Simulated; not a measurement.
# Ba_Al (0) in a 72-atom cell of AlN (P6_3mc)

Wanted: the geometry of Ba_Al at charge 0 in AlN (P6_3mc), and the states that it brings. We take a cell of 72 host atoms with 1 Al taken out and 1 Ba put in.

Calculated with an electronic-structure code; plane-wave PAW DFT, r2SCAN; relaxation and single points of a defect supercell.

### Step 1. The starting structure

The cell holds 72 atoms: 35 Al, 36 N and 1 Ba. Cell: a = 9.320 Å, b = 9.320 Å, c = 9.956 Å, α = 90.0°, β = 90.0°, γ = 120.0°. It derives from AlN (space group P6_3mc). Nearest the centre at fractional (0.444, 0.556, 0.500): Ba34 at 0.00 Å, N11 at 1.89 Å, N43 at 1.89 Å, N35 at 1.89 Å, N40 at 1.90 Å, Al9 at 3.07 Å, Al13 at 3.07 Å, Al41 at 3.07 Å.

As a file:

```xyz
72
Lattice="9.3196 0.0000 0.0000 -4.6598 8.0710 0.0000 0.0000 0.0000 9.9565" Properties=species:S:1:pos:R:3 pbc="T T T"
Al    1.5533    0.8968    2.4852
Al    0.0000    1.7936    4.9743
N     1.5533    0.8968    4.3848
N     0.0000    1.7936    1.8957
Al    1.5533    0.8968    7.4634
Al    0.0000    1.7936    9.9525
N     1.5533    0.8968    9.3631
N     0.0000    1.7936    6.8739
Al    0.0000    3.5871    2.4852
Al   -1.5533    4.4839    4.9743
N     0.0000    3.5871    4.3848
N    -1.5533    4.4839    1.8957
Al    0.0000    3.5871    7.4634
Al   -1.5533    4.4839    9.9525
N     0.0000    3.5871    9.3631
N    -1.5533    4.4839    6.8739
Al   -1.5533    6.2774    2.4852
Al   -3.1065    7.1742    4.9743
N    -1.5533    6.2774    4.3848
N    -3.1065    7.1742    1.8957
Al   -1.5533    6.2774    7.4634
Al   -3.1065    7.1742    9.9525
N    -1.5533    6.2774    9.3631
N    -3.1065    7.1742    6.8739
Al    4.6598    0.8968    2.4852
Al    3.1065    1.7936    4.9743
N     4.6598    0.8968    4.3848
N     3.1065    1.7936    1.8957
Al    4.6598    0.8968    7.4634
Al    3.1065    1.7936    9.9525
N     4.6598    0.8968    9.3631
N     3.1065    1.7936    6.8739
Al    3.1065    3.5871    2.4852
Ba    1.5533    4.4839    4.9743
N     3.1065    3.5871    4.3848
N     1.5533    4.4839    1.8957
Al    3.1065    3.5871    7.4634
Al    1.5533    4.4839    9.9525
N     3.1065    3.5871    9.3631
N     1.5533    4.4839    6.8739
Al    1.5533    6.2774    2.4852
Al    0.0000    7.1742    4.9743
N     1.5533    6.2774    4.3848
N     0.0000    7.1742    1.8957
Al    1.5533    6.2774    7.4634
Al    0.0000    7.1742    9.9525
N     1.5533    6.2774    9.3631
N     0.0000    7.1742    6.8739
Al    7.7663    0.8968    2.4852
Al    6.2130    1.7936    4.9743
N     7.7663    0.8968    4.3848
N     6.2130    1.7936    1.8957
Al    7.7663    0.8968    7.4634
Al    6.2130    1.7936    9.9525
N     7.7663    0.8968    9.3631
N     6.2130    1.7936    6.8739
Al    6.2130    3.5871    2.4852
Al    4.6598    4.4839    4.9743
N     6.2130    3.5871    4.3848
N     4.6598    4.4839    1.8957
Al    6.2130    3.5871    7.4634
Al    4.6598    4.4839    9.9525
N     6.2130    3.5871    9.3631
N     4.6598    4.4839    6.8739
Al    4.6598    6.2774    2.4852
Al    3.1065    7.1742    4.9743
N     4.6598    6.2774    4.3848
N     3.1065    7.1742    1.8957
Al    4.6598    6.2774    7.4634
Al    3.1065    7.1742    9.9525
N     4.6598    6.2774    9.3631
N     3.1065    7.1742    6.8739
```

Screening for the image-charge correction: ε∞ = (4.49, 4.49, 4.72), ε0 = (8.15, 8.15, 9.65), computed on the host (DFPT, PBEsol, on the r2SCAN cell), and a cell off the functional's own equilibrium shifts the ionic part.

The cell's shortest repeat is 9.3 Å.

The total moment is held at 1 μB.

### Step 2. Geometry, r2SCAN

Each atom starts 0.05 Å or so off its site in a random direction: a symmetric start keeps its symmetry, and would miss off-centre moves and Jahn–Teller distortions. Forces are taken at one point at (¼, ¼, ¼). The electron count is odd, so at least one spin is unpaired; this run locks the moment at 1 μB.

q0_M1.relax/input.yaml

```yaml
crystal:
  lattice:
    - [9.31956554, 9.0e-08, 0.0]
    - [-4.65978284, 8.07098046, 0.0]
    - [0.0, 0.0, 9.95647772]
  atoms:
    - { symbol: Al, position: [0.22222222, 0.11111111, 0.24960167] }
    - { symbol: Al, position: [0.11111111, 0.22222222, 0.49960167] }
    - { symbol: "N", position: [0.22222222, 0.11111111, 0.44039833] }
    - { symbol: "N", position: [0.11111111, 0.22222222, 0.19039833] }
    - { symbol: Al, position: [0.22222222, 0.11111111, 0.74960167] }
    - { symbol: Al, position: [0.11111111, 0.22222222, 0.99960167] }
    - { symbol: "N", position: [0.22222222, 0.11111111, 0.94039833] }
    - { symbol: "N", position: [0.11111111, 0.22222222, 0.69039833] }
    - { symbol: Al, position: [0.22222222, 0.44444444, 0.24960167] }
    - { symbol: Al, position: [0.11111111, 0.55555556, 0.49960167] }
    - { symbol: "N", position: [0.22222222, 0.44444444, 0.44039833] }
    - { symbol: "N", position: [0.11111111, 0.55555556, 0.19039833] }
    - { symbol: Al, position: [0.22222222, 0.44444444, 0.74960167] }
    - { symbol: Al, position: [0.11111111, 0.55555556, 0.99960167] }
    - { symbol: "N", position: [0.22222222, 0.44444444, 0.94039833] }
    - { symbol: "N", position: [0.11111111, 0.55555556, 0.69039833] }
    - { symbol: Al, position: [0.22222222, 0.77777778, 0.24960167] }
    - { symbol: Al, position: [0.11111111, 0.88888889, 0.49960167] }
    - { symbol: "N", position: [0.22222222, 0.77777778, 0.44039833] }
    - { symbol: "N", position: [0.11111111, 0.88888889, 0.19039833] }
    - { symbol: Al, position: [0.22222222, 0.77777778, 0.74960167] }
    - { symbol: Al, position: [0.11111111, 0.88888889, 0.99960167] }
    - { symbol: "N", position: [0.22222222, 0.77777778, 0.94039833] }
    - { symbol: "N", position: [0.11111111, 0.88888889, 0.69039833] }
    - { symbol: Al, position: [0.55555556, 0.11111111, 0.24960167] }
    - { symbol: Al, position: [0.44444444, 0.22222222, 0.49960167] }
    - { symbol: "N", position: [0.55555556, 0.11111111, 0.44039833] }
    - { symbol: "N", position: [0.44444444, 0.22222222, 0.19039833] }
    - { symbol: Al, position: [0.55555556, 0.11111111, 0.74960167] }
    - { symbol: Al, position: [0.44444444, 0.22222222, 0.99960167] }
    - { symbol: "N", position: [0.55555556, 0.11111111, 0.94039833] }
    - { symbol: "N", position: [0.44444444, 0.22222222, 0.69039833] }
    - { symbol: Al, position: [0.55555556, 0.44444444, 0.24960167] }
    - { symbol: Ba, position: [0.44444444, 0.55555556, 0.49960167] }
    - { symbol: "N", position: [0.55555556, 0.44444444, 0.44039833] }
    - { symbol: "N", position: [0.44444444, 0.55555556, 0.19039833] }
    - { symbol: Al, position: [0.55555556, 0.44444444, 0.74960167] }
    - { symbol: Al, position: [0.44444444, 0.55555556, 0.99960167] }
    - { symbol: "N", position: [0.55555556, 0.44444444, 0.94039833] }
    - { symbol: "N", position: [0.44444444, 0.55555556, 0.69039833] }
    - { symbol: Al, position: [0.55555556, 0.77777778, 0.24960167] }
    - { symbol: Al, position: [0.44444444, 0.88888889, 0.49960167] }
    - { symbol: "N", position: [0.55555556, 0.77777778, 0.44039833] }
    - { symbol: "N", position: [0.44444444, 0.88888889, 0.19039833] }
    - { symbol: Al, position: [0.55555556, 0.77777778, 0.74960167] }
    - { symbol: Al, position: [0.44444444, 0.88888889, 0.99960167] }
    - { symbol: "N", position: [0.55555556, 0.77777778, 0.94039833] }
    - { symbol: "N", position: [0.44444444, 0.88888889, 0.69039833] }
    - { symbol: Al, position: [0.88888889, 0.11111111, 0.24960167] }
    - { symbol: Al, position: [0.77777778, 0.22222222, 0.49960167] }
    - { symbol: "N", position: [0.88888889, 0.11111111, 0.44039833] }
    - { symbol: "N", position: [0.77777778, 0.22222222, 0.19039833] }
    - { symbol: Al, position: [0.88888889, 0.11111111, 0.74960167] }
    - { symbol: Al, position: [0.77777778, 0.22222222, 0.99960167] }
    - { symbol: "N", position: [0.88888889, 0.11111111, 0.94039833] }
    - { symbol: "N", position: [0.77777778, 0.22222222, 0.69039833] }
    - { symbol: Al, position: [0.88888889, 0.44444444, 0.24960167] }
    - { symbol: Al, position: [0.77777778, 0.55555556, 0.49960167] }
    - { symbol: "N", position: [0.88888889, 0.44444444, 0.44039833] }
    - { symbol: "N", position: [0.77777778, 0.55555556, 0.19039833] }
    - { symbol: Al, position: [0.88888889, 0.44444444, 0.74960167] }
    - { symbol: Al, position: [0.77777778, 0.55555556, 0.99960167] }
    - { symbol: "N", position: [0.88888889, 0.44444444, 0.94039833] }
    - { symbol: "N", position: [0.77777778, 0.55555556, 0.69039833] }
    - { symbol: Al, position: [0.88888889, 0.77777778, 0.24960167] }
    - { symbol: Al, position: [0.77777778, 0.88888889, 0.49960167] }
    - { symbol: "N", position: [0.88888889, 0.77777778, 0.44039833] }
    - { symbol: "N", position: [0.77777778, 0.88888889, 0.19039833] }
    - { symbol: Al, position: [0.88888889, 0.77777778, 0.74960167] }
    - { symbol: Al, position: [0.77777778, 0.88888889, 0.99960167] }
    - { symbol: "N", position: [0.88888889, 0.77777778, 0.94039833] }
    - { symbol: "N", position: [0.77777778, 0.88888889, 0.69039833] }
  host:
    repeats: [3, 3, 2]
    atoms:
      - { symbol: Al, position: [0.66666667, 0.33333333, 0.49920333] }
      - { symbol: Al, position: [0.33333333, 0.66666667, 0.99920333] }
      - { symbol: "N", position: [0.66666667, 0.33333333, 0.88079667] }
      - { symbol: "N", position: [0.33333333, 0.66666667, 0.38079667] }
basis:
  ecutwfc: 500
  xc_grid: 2
hamiltonian:
  xc: r2scan
  pseudopotentials: { kind: paw, paw: { folder: soft_1 } }
kpoints:
  mp_grid: { grid: [1, 1, 1], shift: [0.25, 0.25, 0.25] }
magnetization:
  spin_polarized: true
  initial_magnetization: 1
  spin_locking: { lock_magnetization: hard }
scf:
  occupations: { method: fixed }
  max_iter: 100
output:
  forces: true
  charged_corrections:
    epsilon: [4.49, 4.49, 4.72]
    static_epsilon: [8.15, 8.15, 9.65]
    defect_position: [0.444444, 0.555556, 0.499602]
relax:
  f_tol: 0.02
  max_steps: 80
  random_displacement: { amplitude: 0.05, seed: 4043 }
checkpoint:
  write: "../q0_M1.relax.run"
  compress: false
  write_wavefunctions: true
  write_every: 100000
```

On the command line:

```console
$ dft run input.yaml --threads 4 --pin off --max-ram 7536MiB --backend cpu --events-out ev --progress --plain --runs-dir out
```

Numbers of over 12 decimals in the logs are rounded to 6 here.

The log of the run:

```text
[... repeated set-up lines and file paths are left out, and long positions are rounded to six places ...]
Warning: This run holds its total moment fixed (magnetization.spin_locking.lock_magnetization: hard) and mixes its density by anderson or broyden (scf.mixing.algorithm, typed or taken by auto). [...]
Engine: dft, aarch64-unknown-linux-gnu
Pseudopotentials: kind: paw
Pseudopotential: Al, paw, valence charge 3, recommended cutoff 500 eV (meta_gga), soft_1/Al.paw
Pseudopotential: N, paw, valence charge 5, recommended cutoff 500 eV (meta_gga), soft_1/N.paw
Pseudopotential: Ba, paw, valence charge 10, recommended cutoff 500 eV (meta_gga), soft_1/Ba.paw
Functional definition: r2SCAN
  parameter k0 = 0.174
  parameter k1 = 0.065
  parameter a1 = 4.9479
  exchange = r2scan_x(k0 = k0, k1 = k1, a1 = a1)
  correlation = r2scan_c
Crystal: 72 atoms, lattice volume = 748.907 Å³
Basis set: ecut = 500 eV, 18913 PW (Γ), exchange–correlation on 144×144×150 points (8 copies of the dense FFT grid, shifted against one another)
Bands: 220, of which v1, the nominal top of the filled ones, is band 148 counted from 1 (147 counted from 0)
Symmetry: 1 space group operations
k-points: 1
Non-local potential: Al, projectors of the file, l = 0: 2, l = 1: 2, l = 2: 1
Non-local potential: N, projectors of the file, l = 0: 2, l = 1: 2, l = 2: 1
Non-local potential: Ba, projectors of the file, l = 0: 3, l = 1: 2, l = 2: 2, l = 3: 2
PAW form: soft (Blöchl's): semilocal exchange-correlation on the pseudo side does not see the compensation charge
PAW frozen core: Al, regenerated for the run's functional (the file was generated under x = pbe(κ = 0.804, μ = 0.219515), c = pbe(β = 0.066725))
PAW frozen core: N, regenerated for the run's functional (the file was generated under x = pbe(κ = 0.804, μ = 0.219515), c = pbe(β = 0.066725))
PAW frozen core: Ba, regenerated for the run's functional (the file was generated under x = pbe(κ = 0.804, μ = 0.219515), c = pbe(β = 0.066725))
PAW one-centre angular grid: Al, 302 points (default); XC on 160 Gauss nodes
PAW one-centre angular grid: N, 302 points (default); XC on 160 Gauss nodes
PAW one-centre angular grid: Ba, 302 points (default); XC on 160 Gauss nodes
Initial density: superposition of atomic densities (chi_scale 0.1, normalization cell, long waves kept (reshape's long-wave potential 0.26 eV rms))
Starting moments: Σ|m| = 1 μB on 72 of 72 sites
Initial wavefunctions: pseudopotential atomic-orbital guess
Functional: x = r2scan, c = r2scan; τ floored in thin density (d = 2e-4 eV/Å³)
SCF iter   1: F=—  HF=-38874.605805 eV  |F-HF|=—  |Δ(HF+E_count)|=         —  Δρ=6.92e-2 (↑6.92e-2 ↓6.84e-2)  dr2=2.08e2  dr2_τ=5.14e0  dr2_m=7.10e-2  M=1.000 μB ∫|m|=1.005 μB  β_m=1.20  ethr=3.10e-3  ⟨swp⟩=6.0  Hψ=1522  notcnv=0  defer=138
preconditioner: auto → Resta (q_TF=auto, 2.336 Å⁻¹)  ε∞=3.4  [insulator: Δε(μ)=0.051 eV  Ē_g=15.097 eV  n_scr=162 (ndim 8)  ℏωp=23.2 eV  f_vac=0.000  ε∞_Penn≈3.4]
spin=Collinear: Resta preconditioning applied to the charge; magnetization (m = ρ↑ − ρ↓) channel mixes plain (no charge-response kernel on spin).
SCF iter   2: F=—  HF=-38834.610460 eV  |F-HF|=—  |Δ(HF+E_count)|=    4.00e1  Δρ=3.66e-2 (↑3.66e-2 ↓3.65e-2)  dr2=5.62e1  dr2_τ=4.11e-1  dr2_m=2.18e-1  M=1.000 μB ∫|m|=1.258 μB  β_m=1.20  ethr=3.10e-3  ⟨swp⟩=4.5  Hψ=773  notcnv=0  defer=140  κ⁻¹=1.0e0(r=1)
SCF iter   3: F=—  HF=-38827.373993 eV  |F-HF|=—  |Δ(HF+E_count)|=    7.24e0  Δρ=1.85e-2 (↑1.85e-2 ↓1.83e-2)  dr2=6.70e0  dr2_τ=8.09e-2  dr2_m=1.36e-1  M=1.000 μB ∫|m|=1.348 μB  β_m=1.20  ethr=3.10e-3  ⟨swp⟩=3.0  Hψ=775  notcnv=0  defer=140  κ⁻¹=8.0e-2(r=2)
SCF iter   4: F=—  HF=-38828.167646 eV  |F-HF|=—  |Δ(HF+E_count)|=   7.94e-1  Δρ=1.26e-2 (↑1.26e-2 ↓1.25e-2)  dr2=2.48e0  dr2_τ=3.50e-2  dr2_m=5.10e-3  M=1.000 μB ∫|m|=1.200 μB  β_m=1.20  ethr=2.27e-3  ⟨swp⟩=2.0  Hψ=466  notcnv=0  defer=138  κ⁻¹=8.4e-3(r=3)
SCF iter   5: F=—  HF=-38828.320113 eV  |F-HF|=—  |Δ(HF+E_count)|=   1.52e-1  Δρ=3.96e-3 (↑3.82e-3 ↓3.96e-3)  dr2=2.61e-1  dr2_τ=4.21e-3  dr2_m=3.94e-3  M=1.000 μB ∫|m|=1.157 μB  β_m=1.20  ethr=8.39e-4  ⟨swp⟩=2.5  Hψ=462  notcnv=0  defer=141  κ⁻¹=2.3e-3(r=4)
SCF iter   6: F=—  HF=-38828.362335 eV  |F-HF|=—  |Δ(HF+E_count)|=   4.22e-2  Δρ=1.32e-3 (↑1.32e-3 ↓1.26e-3)  dr2=3.88e-2  dr2_τ=4.43e-4  dr2_m=9.67e-4  M=1.000 μB ∫|m|=1.150 μB  β_m=1.20  ethr=8.86e-5  ⟨swp⟩=2.0  Hψ=466  notcnv=0  defer=141  κ⁻¹=2.6e-4(r=5)
SCF iter   7: F=—  HF=-38828.365805 eV  |F-HF|=—  |Δ(HF+E_count)|=   3.47e-3  Δρ=6.30e-4 (↑6.19e-4 ↓6.30e-4)  dr2=6.20e-3  dr2_τ=9.79e-5  dr2_m=3.45e-4  M=1.000 μB ∫|m|=1.164 μB  β_m=1.20  ethr=1.31e-5  ⟨swp⟩=3.0  Hψ=610  notcnv=0  defer=141  κ⁻¹=6.3e-5(r=6)
SCF iter   8: F=—  HF=-38828.367150 eV  |F-HF|=—  |Δ(HF+E_count)|=   1.35e-3  Δρ=4.22e-4 (↑3.27e-4 ↓4.22e-4)  dr2=2.36e-3  dr2_τ=3.40e-5  dr2_m=1.26e-4  M=1.000 μB ∫|m|=1.160 μB  β_m=1.20  ethr=2.10e-6  ⟨swp⟩=2.0  Hψ=739  notcnv=0  defer=141  κ⁻¹=8.1e-6(r=7)
SCF iter   9: F=—  HF=-38828.367532 eV  |F-HF|=—  |Δ(HF+E_count)|=   3.82e-4  Δρ=2.73e-4 (↑2.29e-4 ↓2.73e-4)  dr2=1.22e-3  dr2_τ=1.04e-5  dr2_m=1.61e-5  M=1.000 μB ∫|m|=1.156 μB  β_m=1.20  ethr=8.00e-7  ⟨swp⟩=2.0  Hψ=603  notcnv=0  defer=141  κ⁻¹=1.7e-6(r=8)
[...]
relax step   7: F+E_penalty+E_count = -38842.48164129 eV  Δ(F+E_penalty+E_count) = -7.301e-3 eV  max|allowed force component| = 9.927e-2 eV/Å  Δτ_max = 0.0141 Å  (8 SCF iters, dr2 threshold 3.22e-6 eV, accepted)
relax step   8: F+E_penalty+E_count = -38842.43880085 eV  Δ(F+E_penalty+E_count) = +4.284e-2 eV  max|allowed force component| = 4.026e-1 eV/Å  Δτ_max = 0.1364 Å  (12 SCF iters, dr2 threshold 1.51e-6 eV, rejected (line search))
relax step   9: F+E_penalty+E_count = -38842.48570357 eV  Δ(F+E_penalty+E_count) = -4.062e-3 eV  max|allowed force component| = 1.159e-1 eV/Å  Δτ_max = 0.0623 Å  (12 SCF iters, accepted)
relax step  10: F+E_penalty+E_count = -38842.48827867 eV  Δ(F+E_penalty+E_count) = -2.575e-3 eV  max|allowed force component| = 4.012e-2 eV/Å  Δτ_max = 0.0123 Å  (7 SCF iters, dr2 threshold 6.28e-6 eV, accepted)
[...]
relax step  11: F+E_penalty+E_count = -38842.48867617 eV  Δ(F+E_penalty+E_count) = -3.975e-4 eV  max|allowed force component| = 1.528e-2 eV/Å  Δτ_max = 0.0076 Å  (9 SCF iters, accepted)
NSCF: frozen V_eff on 1 k-points
the band table was solved once a step of the walk had ended and its energy, with any forces and stress, was formed, with the checks that follow a solve (2318 applications of the Hamiltonian). They found nothing against the state; [...]
iter 1 solved again at ethr=5.12e-12 eV; its pass at ethr=3.10e-3 eV (dr2=1.51e-8 eV) is discarded
SCF iter   1: F=—  HF=-38842.488676 eV  |F-HF|=—  |Δ(HF+E_count)|=         —  Δρ=9.50e-7 (↑9.10e-7 ↓9.50e-7)  dr2=1.51e-8  dr2_τ=2.95e-10  dr2_m=9.22e-10  M=1.000 μB ∫|m|=1.158 μB  β_m=1.20  ethr=5.12e-12  ⟨swp⟩=1.0  Hψ=1220  notcnv=0
SCF iter   2: F=-38842.488676 eV  HF=-38842.488676 eV  |F-HF|=4.41e-9  |Δ(HF+E_count)|=   6.05e-9  Δρ=6.36e-7 (↑6.25e-7 ↓6.36e-7)  dr2=8.30e-9  dr2_τ=1.03e-10  dr2_m=5.54e-11  M=1.000 μB ∫|m|=1.158 μB  ethr=5.12e-12  ⟨swp⟩=2.5  Hψ=746  notcnv=0
SCF 12 converged in 2 iterations: F = -38842.488676 eV  dr2 = 8.30e-9
NSCF: frozen V_eff on 1 k-points
the band table was solved once a step of the walk had ended and its energy, with any forces and stress, was formed, with the checks that follow a solve (1560 applications of the Hamiltonian). They found nothing against the state; [...]
SCF converged after 2 iterations
Stability not checked: this state was not tested for a lower state beside it, because the mixer in use, unlike msr1, does not test its closes by its own steps (another_mixer; see scf.mixing.algorithm and scf.lower_state_search)
Magnetization: 1.0000 μB (148.0000 up, 147.0000 down)
Absolute magnetization: 1.1610 μB (∫|ρ↑−ρ↓|, with the PAW one-centre terms)
Spin contamination: 0.0063 ħ² per cell (⟨S²⟩ above its minimum at these occupations)
Per-site moments (μB) at R_I (Å): [(2.8589573755961717e-5, 0.771043), (0.00138809, 0.752380), (0.000689835, 0.778269), [... 69 left out ...]
Free energy (F): -38842.488676 eV
Harris-Foulkes:  -38842.488676 eV  (|F-HF|=4.41e-9)
Internal energy: -38842.488676 eV  (E = F + TS)
E sigma→0 (E₀):  -38842.488676 eV
Fermi energy:    8.210693 (↑ 8.103268, ↓ 8.210693) eV
--- Per-component energies (eV) ---
  E_band       = 471.051257
  E_kinetic    = 5846.624603
  E_local      = -7708.487967  (includes V_loc(G=0)·N_el)
  E_nonlocal   = 1662.377341
  E_hartree    = 2866.313857
  E_xc         = -3624.735435
  E_vxc        = -4364.565150  (∫ρ·V_xc dr)
  E_paw        = -26533.765269  (= ΣΔE_a)
  E_vpaw       = -929.826159  (= ΣTr[D̂ρ^β])
  E_aug_tail   = 0.000307  (compensation charges beyond the density's cutoff)
  E_vtau       = 232.300575  (kinetic-family band-sum trace: ∫τ·v_τ [+ j·A + Jᵃ·Aᵃ] dr)
  E_ewald      = -11347.718417
  E_core_change = -3.097697  (= ΣΔE_core)
  E_smearing   = -0.000000  (= −TS)
  E_closure    = 0.000000  (closes the sum)
  Σ components = -38842.488676   (vs F -38842.488676, Δ=0.00e0)
--- Forces (eV/Å), atoms counted from 1 ---
  atom   1  Al    -0.00103655     0.00183857     0.00090474
  atom   2  Al     0.00798267     0.00541176     0.00031755
  [... 6 atoms left out ...]
  atom   9  Al     0.00203472    -0.00077286     0.00723746
  [... 1 atom left out ...]
  atom  11  N      0.00239208     0.00020912    -0.00059546
  [... 1 atom left out ...]
  atom  13  Al    -0.00927311    -0.00127185    -0.00249032
  [... 20 atoms left out ...]
  atom  34  Ba    -0.00945889    -0.00690813     0.00189012
  atom  35  N     -0.00326867    -0.00016970    -0.00404871
  [... 1 atom left out ...]
  atom  37  Al     0.00856850    -0.00543478     0.00658286
  [... 2 atoms left out ...]
  atom  40  N     -0.00230427    -0.00119971    -0.00402873
  atom  41  Al     0.00294612     0.00126570     0.01558262
  [... 1 atom left out ...]
  atom  43  N      0.00437075    -0.01091445    -0.00830778
  [... 1 atom left out ...]
  atom  45  Al    -0.00510987     0.00891270     0.00806454
  [... 27 atoms left out ...]
  max |Σ_I F_I| component: 2.20e-2 eV/Å
--- Band table (eV) ---
  k-point 0 ↑: bands = ["-17.9902", "-8.5460", "-8.3181", "-8.1486", [... 212 left out ...] "18.2440", "18.2842", "18.3441", "18.4522"]
  k-point 0 ↓: bands = ["-17.9187", "-8.4513", "-8.1858", "-8.1362", [... 212 left out ...] "18.2590", "18.2948", "18.3605", "18.4856"]
--- Relaxed structure (11 steps of the walk, 10 accepted, 0 SCFs on fresh bases) ---
  F+E_penalty+E_count = -38842.48867617 eV   max|allowed force component| = 1.528e-2 eV/Å
  atoms:
    - { symbol: Al, position: [0.220822, 0.109574, 0.249036] }
    - { symbol: Al, position: [0.107424, 0.220409, 0.496454] }
    [... 6 atoms left out ...]
    - { symbol: Al, position: [0.216320, 0.441304, 0.239389] }
    [... 1 atom left out ...]
    - { symbol: N, position: [0.182624, 0.424487, 0.421883] }
    [... 1 atom left out ...]
    - { symbol: Al, position: [0.213163, 0.438660, 0.765569] }
    [... 20 atoms left out ...]
    - { symbol: Ba, position: [0.452122, 0.572940, 0.516411] }
    - { symbol: N, position: [0.571965, 0.424503, 0.423434] }
    [... 1 atom left out ...]
    - { symbol: Al, position: [0.557750, 0.438548, 0.765565] }
    [... 2 atoms left out ...]
    - { symbol: N, position: [0.443142, 0.553354, 0.758666] }
    - { symbol: Al, position: [0.557901, 0.784044, 0.229372] }
    [... 1 atom left out ...]
    - { symbol: N, position: [0.583283, 0.835042, 0.415455] }
    [... 1 atom left out ...]
    - { symbol: Al, position: [0.558214, 0.784162, 0.767711] }
    [... 27 atoms left out ...]
```

Elapsed: 6.2 min, on 4 threads of Arm Neoverse V1, shared host; peak memory 2.7 GiB.

(Continued in part 2 of 2.)

[Logs are printed without paths, hosts, clocks, repeated set-up lines and the standing remarks that a program may print on its own settings, such as how far it seeks lower states.]

[Hosts, paths, dates, database ids (printed as entryN), source tags and the programs' standing remarks are cut or masked in the printed files.]

[A defect's name tells the site on which it was built; relaxed atoms can leave that site.]

[For some hosts the program warned that the k-mesh of the response run may be too coarse for force constants and the static dielectric constant; such warnings are not shown here.]
